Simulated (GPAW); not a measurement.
Two runs on BaHCl (P4/nmm).

```
Ba H Cl
1.0
     4.40800    0.00000    0.00000
     0.00000    4.40800    0.00000
     0.00000    0.00000    7.20200
Ba H Cl
2 2 2
Direct
  0.00000 0.50000 0.21500
  0.50000 0.00000 0.78500
  0.00000 0.00000 0.00000
  0.50000 0.50000 0.00000
  0.00000 0.50000 0.65000
  0.50000 0.00000 0.35000
```

The cell and positions come from the Crystallography Open Database and are kept as given unless a step says otherwise. Spin-orbit coupling is left out unless a run names it.

The first (GPAW, G0W0 on LDA, PAW, 2×2×2 mesh, 218 bands, screening to 78 eV, Godby-Needs plasmon pole) moved the gap on the mesh from 3.00 eV to 4.98 eV.

**Question.** What gap does the second give (GPAW, G0W0 on LDA, PAW, 2×2×2 mesh, 218 bands, screening to 78 eV, full frequency, Hilbert transform)?

4.98 eV, that is −0.004 eV from the first. These two treatments agree here; that need not hold for other pole counts or grids.

These stock PAW sets were not made for GW.

In the G0W0 run levels were corrected at 2 k points alone, so a gap called «on the mesh» is the least over those, and an edge elsewhere would be missed.

Wall times in the study that this comes from, which may hold more runs than are used here (GPAW, LDA, BaHCl, 6 atoms, cutoff 600 eV), all on 4 MPI ranks of Arm Neoverse V1, shared host:

| run | k-mesh | bands | screening cutoff | frequencies | wall time |
| --- | --- | --- | --- | --- | --- |
| SCF | 6×6×4 | – | – | – | 33 s |
| states at fixed density | 2×2×2 | 480 | – | – | 3.3 min |
| G0W0 | 2×2×2 | 218 | 78 eV | plasmon pole | 34 s |
| G0W0 | 2×2×2 | 218 | 78 eV | full frequency | 1.8 min |

Each time is that of one step. Some steps read the files of earlier runs, which need not all be listed here.

[Paths, hosts, dates, memory and timing lines, banners, echoed tables and standing remarks are left out of the program output.]

[Logs are printed without paths, hosts, clocks, repeated set-up lines and the standing remarks that a program may print on its own settings, such as how far it seeks lower states.]

[Runs of the session that timed out or met a known fault of the program may be left out.]

[Hosts, paths, dates, database ids (printed as entryN), source tags and the programs' standing remarks are cut or masked in the printed files.]
